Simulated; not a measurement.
# The vacancy V_O (site 1) in Li2TeO3 (C2/m) at charge 0, part 2 of 2

Wanted: the geometry of V_O (site 1) at charge 0 in Li2TeO3 (C2/m), and the states that it brings. We take a cell of 48 host atoms with 1 O taken out.

Plane-wave PAW DFT, PBEsol; relaxation and single points of a defect supercell.

So far: The starting structure; Relaxing the atoms, PBEsol.

**3. Single point on the relaxed structure**

Level of this step: plane-wave PAW DFT, PBEsol; single point of a neutral defect supercell on the structure relaxed with PBEsol.

This run also reports how far each state near the gap is spread.

q0.point/input.yaml

```yaml
crystal:
  checkpoint: "../q0.relax_smeared.run"
  host: checkpoint
basis:
  ecutwfc: 280
  xc_grid: 2
hamiltonian:
  xc: pbesol
kpoints:
  mp_grid: { grid: [1, 1, 1] }
scf:
  occupations: { method: fermi_dirac, width: 0.01 }
  max_iter: 60
output:
  forces: true
  eigenvalues: true
  charged_corrections:
    epsilon: [[2.36, 0.0, -0.04], [0.0, 2.1, 0.0], [-0.04, 0.0, 1.6]]
    static_epsilon: [[4.27, 0.0, -0.11], [0.0, 3.21, 0.0], [-0.11, 0.0, 1.8]]
    defect_position: [0.68436, 0.68436, 0.140118]
  eigenstates: { localisation: true }
  populations: true
  band_densities: [{ bands: [v1, v1] }, { bands: [c1, c1] }]
  write_density: true
  write_potential: true
  volumetric_format: npy
  elf: true
checkpoint:
  read: "../q0.relax_smeared.run"
  write: "../q0.point.run"
  compress: false
  write_wavefunctions: false
  write_every: 100000
```

On the command line:

```
$ dft run input.yaml --threads 4 --pin off --max-ram 7536MiB --backend cpu --events-out ev --progress --plain --runs-dir out
```

Numbers of over 12 decimals in the logs are rounded to 6 here.

The log of the run:

```text
[...]
crystal.checkpoint: the structure is that of <dir>, a `relax` run, at its step 7: its result, under pbesol at a charge of 0 e; 47 atoms read, 0 with a starting moment; crystal.structure_sha256 for this input is
[...]
Crystal: 47 atoms, lattice volume = 1256.072 Å³
Basis set: ecut = 280 eV, 13377 PW (Γ), exchange–correlation on 120×120×144 points (8 copies of the dense FFT grid, shifted against one another)
Bands: 204, of which v1, the nominal top of the filled ones, is band 157 counted from 1 (156 counted from 0)
Symmetry: 1 space group operations
[...]
k-points: 1
[...]
Stability of the state it starts from, as read at its close in the unpolarized treatment: not read negative (Ritz values of 1 − χ₀K, real part plus size of imaginary part, from 0.95 to 1.3, by its mixing steps under no symmetry)
[...]
SCF iter   1: F=—  HF=-71357.263163 eV  |F-HF|=—  |Δ(HF+E_count)|=         —  Δρ=2.76e-6  dr2=9.18e-8  ethr=9.24e-11  ⟨swp⟩=4.0  Hψ=334  notcnv=0
[...]
SCF iter   2: F=-71357.263163 eV  HF=-71357.263163 eV  |F-HF|=2.73e-8  |Δ(HF+E_count)|=   8.70e-9  Δρ=1.62e-6  dr2=3.34e-8  ethr=2.92e-11  ⟨swp⟩=8.0  Hψ=1041  notcnv=0
SCF 1 converged in 2 iterations: F = -71357.263163 eV  dr2 = 3.34e-8
[...]
WARN: The output density's exchange-correlation potential varies sharply where the density is thin. Do not read a vacuum level from v_tot or v_xc, or from such a field of the output density. [...]
SCF converged after 2 iterations
Free energy (F): -71357.263163 eV
[...]
Internal energy: -71357.263163 eV  (E = F + TS)
E sigma→0 (E₀):  -71357.263163 eV
Fermi energy:    2.157587 eV
[...]
--- Forces (eV/Å), atoms counted from 1 ---
  atom   1  Li    -0.00017559    -0.00035034     0.00069695
  atom   2  Li     0.00032223     0.00032038     0.00081461
  [... 2 atoms left out ...]
  atom   5  Te     0.00032455     0.00002651     0.00184102
  [... 3 atoms left out ...]
  atom   9  O     -0.00126929     0.00016461    -0.00115805
  [... 1 atom left out ...]
  atom  11  O     -0.00187447     0.00130591    -0.00130691
  [... 25 atoms left out ...]
  atom  37  Li    -0.00002337    -0.00112812     0.00101967
  atom  38  Li    -0.00070874     0.00140665     0.00127962
  [... 2 atoms left out ...]
  atom  41  Te    -0.00287199    -0.00001954     0.00101557
  [... 2 atoms left out ...]
  atom  44  O      0.00176963    -0.00055934    -0.00137367
  atom  45  O      0.00144555    -0.00082635    -0.00032279
  atom  46  O      0.00097770     0.00123091    -0.00157582
  atom  47  O      0.00070205     0.00030969     0.00027349
  max |Σ_I F_I| component: 1.51e-4 eV/Å
--- Band table (eV) ---
[...]
--- Löwdin populations: 47 sites ---
  site symbol       q [e]
     0     Li      2.2692
     1     Li      2.2692
  [... 2 atoms left out ...]
     4     Te     14.1541
  [... 3 atoms left out ...]
     8      O      7.0054
  [... 1 atom left out ...]
    10      O      7.0054
  [... 25 atoms left out ...]
    36     Li      2.2968
    37     Li      2.2969
  [... 2 atoms left out ...]
    40     Te     15.0995
  [... 2 atoms left out ...]
    43      O      7.0140
    44      O      7.0079
    45      O      7.0140
    46      O      7.0078
  spilling = 0.008267 (of n_electrons = 314.000000)
--- Band densities, each state counted as filled ---
  window                                       electrons  max residual (eV)  cut levels
  bands: [v1, v1]                               2.000000             1.4e-9           0
  bands: [c1, c1]                               2.000000             5.0e-5           0
```

Wall time 3.4 s (4 threads of Intel Xeon Platinum 8259CL at 2.50GHz (Skylake/Cascade Lake), shared host); peak memory 0.8 GiB.

From eigenstates.tsv, first k-point; energies on the run's zero. The participation number counts the atoms that a state is spread over, of 47; bands count from 0.

```csv
spin,band,energy (eV),occupation,participation,largest share on,share
both,151,-1.148,2.00,10.3,O43,0.26
both,152,-1.127,2.00,4.6,O46,0.32
both,153,-1.014,2.00,20.4,O31,0.08
both,154,-0.886,2.00,19.9,O7,0.11
both,155,-0.691,2.00,27.6,O7,0.06
both,156,1.109,2.00,3.3,Te41,0.50
both,157,3.206,0.00,13.7,Te41,0.22
both,158,3.557,0.00,11.3,Te5,0.18
both,159,3.574,0.00,12.2,Te42,0.18
both,160,3.632,0.00,20.9,Te30,0.09
both,161,3.651,0.00,11.0,Te42,0.19
```

Under PBEsol at the zone centre alone, the highest filled state is spread over 3 of 47 atoms, and the lowest empty one, 2.10 eV above it, is spread over 14 of 47 atoms.

Valence electrons by atom (Löwdin), nearest atoms first, with the excess over far atoms of the same element, which can also hold differences between inequivalent host sites (the log counts sites from 0):

```csv
atom,distance from the centre (Å),electrons,excess
Te41,1.62,15.099,0.966
Li37,1.98,2.297,0.019
Li38,1.99,2.297,0.019
O44,2.86,7.014,0.024
O46,2.86,7.014,0.024
O9,3.06,7.005,0.016
O11,3.06,7.005,0.016
Te5,3.28,14.154,0.021
```

Smooth density of the highest filled band in the ca plane at fractional y = 0.684, through the centre, with atoms of Li and O within 0.45 Å of it.

Ten steps, logarithmic in the rise over the least value, from '0' (0.00 Å⁻³) to '9' (0.11 Å⁻³), each cell a mean:
```
2221000000000000000000000000000000101
3432000000000000000000000000000000002
3431010000000000000000000000000000012
1112343200000000000000000000000000001
1246776520000000000000000000000000000
3578998641000000000000000000000000001
4689999753100000000000000000000000002
4679998753100000000000000000000000012
3578887643100000000000000000000000002
2456766532100000000000000000000000100
0134554321000000000000000000000001330
0242222210000000000000000000000023220
0121000000000000000000000000000012100
0000000000000000000000000000000000000
0000000000000000000000000000000000000
0000000000000000000000000000000000000
0000000000000000000000000000000000000
0000000000000000000000000000000000000
0000010000000000000000000000000000000
0000110000000000000000000000000000000
0000110000000000000000000000000000000
0000000000000000000000000000000000000
0000000000000000000000000000000000110
0000000000000000000000000000000001310
```
Columns run along c (13.0 Å), rows up along a (10.8 Å). Atoms in or near the plane, at fractional coordinates: Li at (0.07, 0.02), O at (0.14, 0.18), O at (0.91, 0.01), Li at (0.07, 0.52), O at (0.92, 0.51).

Smooth density of the lowest empty band in the ca plane at fractional y = 0.684, through the centre, with atoms of Li and O within 0.45 Å of it.

Ten steps, logarithmic in the rise over the least value, from '0' (0.00 × 1e-2 Å⁻³) to '9' (4.26 × 1e-2 Å⁻³), each cell a mean:
```
3310023454443221100000111223331034123
3210245666544321100000011222221000023
3222467777654321100000011122221000122
2335789987654321100000011122222100012
2357899997654211000000001123333210011
2356899886542110000000001123444320001
1134566554211000000000000012333321000
0001122110000000000000000000112210000
1223455443211000000000000124555541000
2234566554322110000000011245777532201
2233456554432211000000012345676458612
2253345555433211000000112344554168633
2121134554443221100000112233432024123
2100124454443221100000111223322000012
1100123454433211000000111222322100012
1100123444432211000000011223332110011
0000012333322110000000011223443210000
0001342122111000000000001224455421000
0003786100000000000000000123444331000
0002696100000000000000000000112200000
0003786200000000000000000023444431000
0002442001111000000000001235666521100
2112100122222110000000011235665347412
3211001233332211000000011234443168423
```
Columns run along c (13.0 Å), rows up along a (10.8 Å). Atoms in or near the plane, at fractional coordinates: Li at (0.07, 0.02), O at (0.14, 0.18), O at (0.91, 0.01), Li at (0.07, 0.52), O at (0.92, 0.51).

Valence density in the ca plane at fractional y = 0.684, through the centre, with atoms of Li and O within 0.45 Å of it. It is the smooth field of the valence electrons, not physical close to the nuclei.

Values in e/Å³, 13 rows by 16 columns, each cell a mean:
```
0.1 0.3 0.0 0.0 0.0 0.0 0.0 0.0 0.0 0.0 0.0 0.0 0.0 0.1 0.9 0.4
0.1 0.1 0.0 0.0 0.0 0.0 0.0 0.0 0.0 0.0 0.0 0.0 0.0 0.0 0.1 0.0
0.0 0.1 0.1 0.1 0.0 0.0 0.0 0.0 0.0 0.0 0.0 0.0 0.1 0.2 0.1 0.0
0.0 0.1 0.2 0.1 0.0 0.0 0.0 0.0 0.0 0.0 0.0 0.0 0.4 1.6 0.4 0.1
0.0 0.1 0.1 0.0 0.0 0.0 0.0 0.0 0.0 0.0 0.0 0.1 1.0 4.4 0.8 0.1
0.5 1.2 0.0 0.0 0.0 0.0 0.0 0.0 0.0 0.0 0.0 0.0 0.2 0.6 2.5 1.4
1.1 2.3 0.0 0.0 0.0 0.0 0.0 0.0 0.0 0.0 0.0 0.0 0.0 0.3 3.0 1.5
0.1 0.1 0.0 0.0 0.0 0.0 0.0 0.0 0.0 0.0 0.0 0.0 0.0 0.0 0.2 0.1
0.0 0.1 0.1 0.0 0.0 0.0 0.0 0.0 0.0 0.0 0.0 0.0 0.0 0.1 0.1 0.0
0.0 0.4 1.0 0.2 0.0 0.0 0.0 0.0 0.0 0.0 0.0 0.0 0.2 0.4 0.2 0.0
0.1 1.7 5.1 0.6 0.0 0.0 0.0 0.0 0.0 0.0 0.0 0.1 0.9 4.2 0.7 0.1
0.1 0.5 0.9 0.1 0.0 0.0 0.0 0.0 0.0 0.0 0.0 0.1 0.6 1.9 1.0 0.4
1.1 3.6 0.1 0.0 0.0 0.0 0.0 0.0 0.0 0.0 0.0 0.0 0.1 0.5 4.1 1.8
```
Columns run along c (13.0 Å), rows up along a (10.8 Å). Atoms in or near the plane, at fractional coordinates: Li at (0.07, 0.02), O at (0.14, 0.18), O at (0.91, 0.01), Li at (0.07, 0.52), O at (0.92, 0.51).

**4. What came out**

| Property | Result |
| --- | --- |
| charge | 0 |
| total moment | none, the run has no spin polarisation |
| energy gained in the first finished relaxation of this state as set up | 0.69 eV, from the randomly displaced start |
| largest displacement from the ideal sites | 0.25 Å |
| atoms nearest to the centre | Te 1.62, Li 1.98, Li 1.99, O 2.86, O 2.86, O 3.06, O 3.06 Å |
| highest filled state at the first k-point | spread over 3 of 47 atoms |
| lowest empty state at the first k-point | 2.10 eV above it, spread over 14 of 47 atoms |

What this shows: At charge 0 the cell relaxes by 0.69 eV from its start (a figure that depends in part on that start) in its first finished relaxation; after the last one (PBEsol) atoms stand up to 0.25 Å from the ideal sites; at the first k-point the highest filled state is spread over 3 of 47 atoms and the lowest empty one lies 2.10 eV above it. The energy fell by 0.685 eV from the randomly displaced start; against the sites as typed, Te41 ends farthest off, by 0.25 Å, once the mean shift is taken out. Limits: sampling at the zone centre alone can move energies of charged and open-shell states by tenths of an eV or more in cells of this size; PBEsol makes the gap too small and tends to spread out bound carriers; spin–orbit coupling, which can matter with heavy atoms, is left out.

[Logs are printed without paths, hosts, clocks, repeated set-up lines and the standing remarks that a program may print on its own settings, such as how far it seeks lower states.]

[Hosts, paths, dates, database ids (printed as entryN), source tags and the programs' standing remarks are cut or masked in the printed files.]

[A defect's name tells the site on which it was built; relaxed atoms can leave that site.]

[For some hosts the program warned that the k-mesh of the response run may be too coarse for force constants and the static dielectric constant; such warnings are not shown here.]
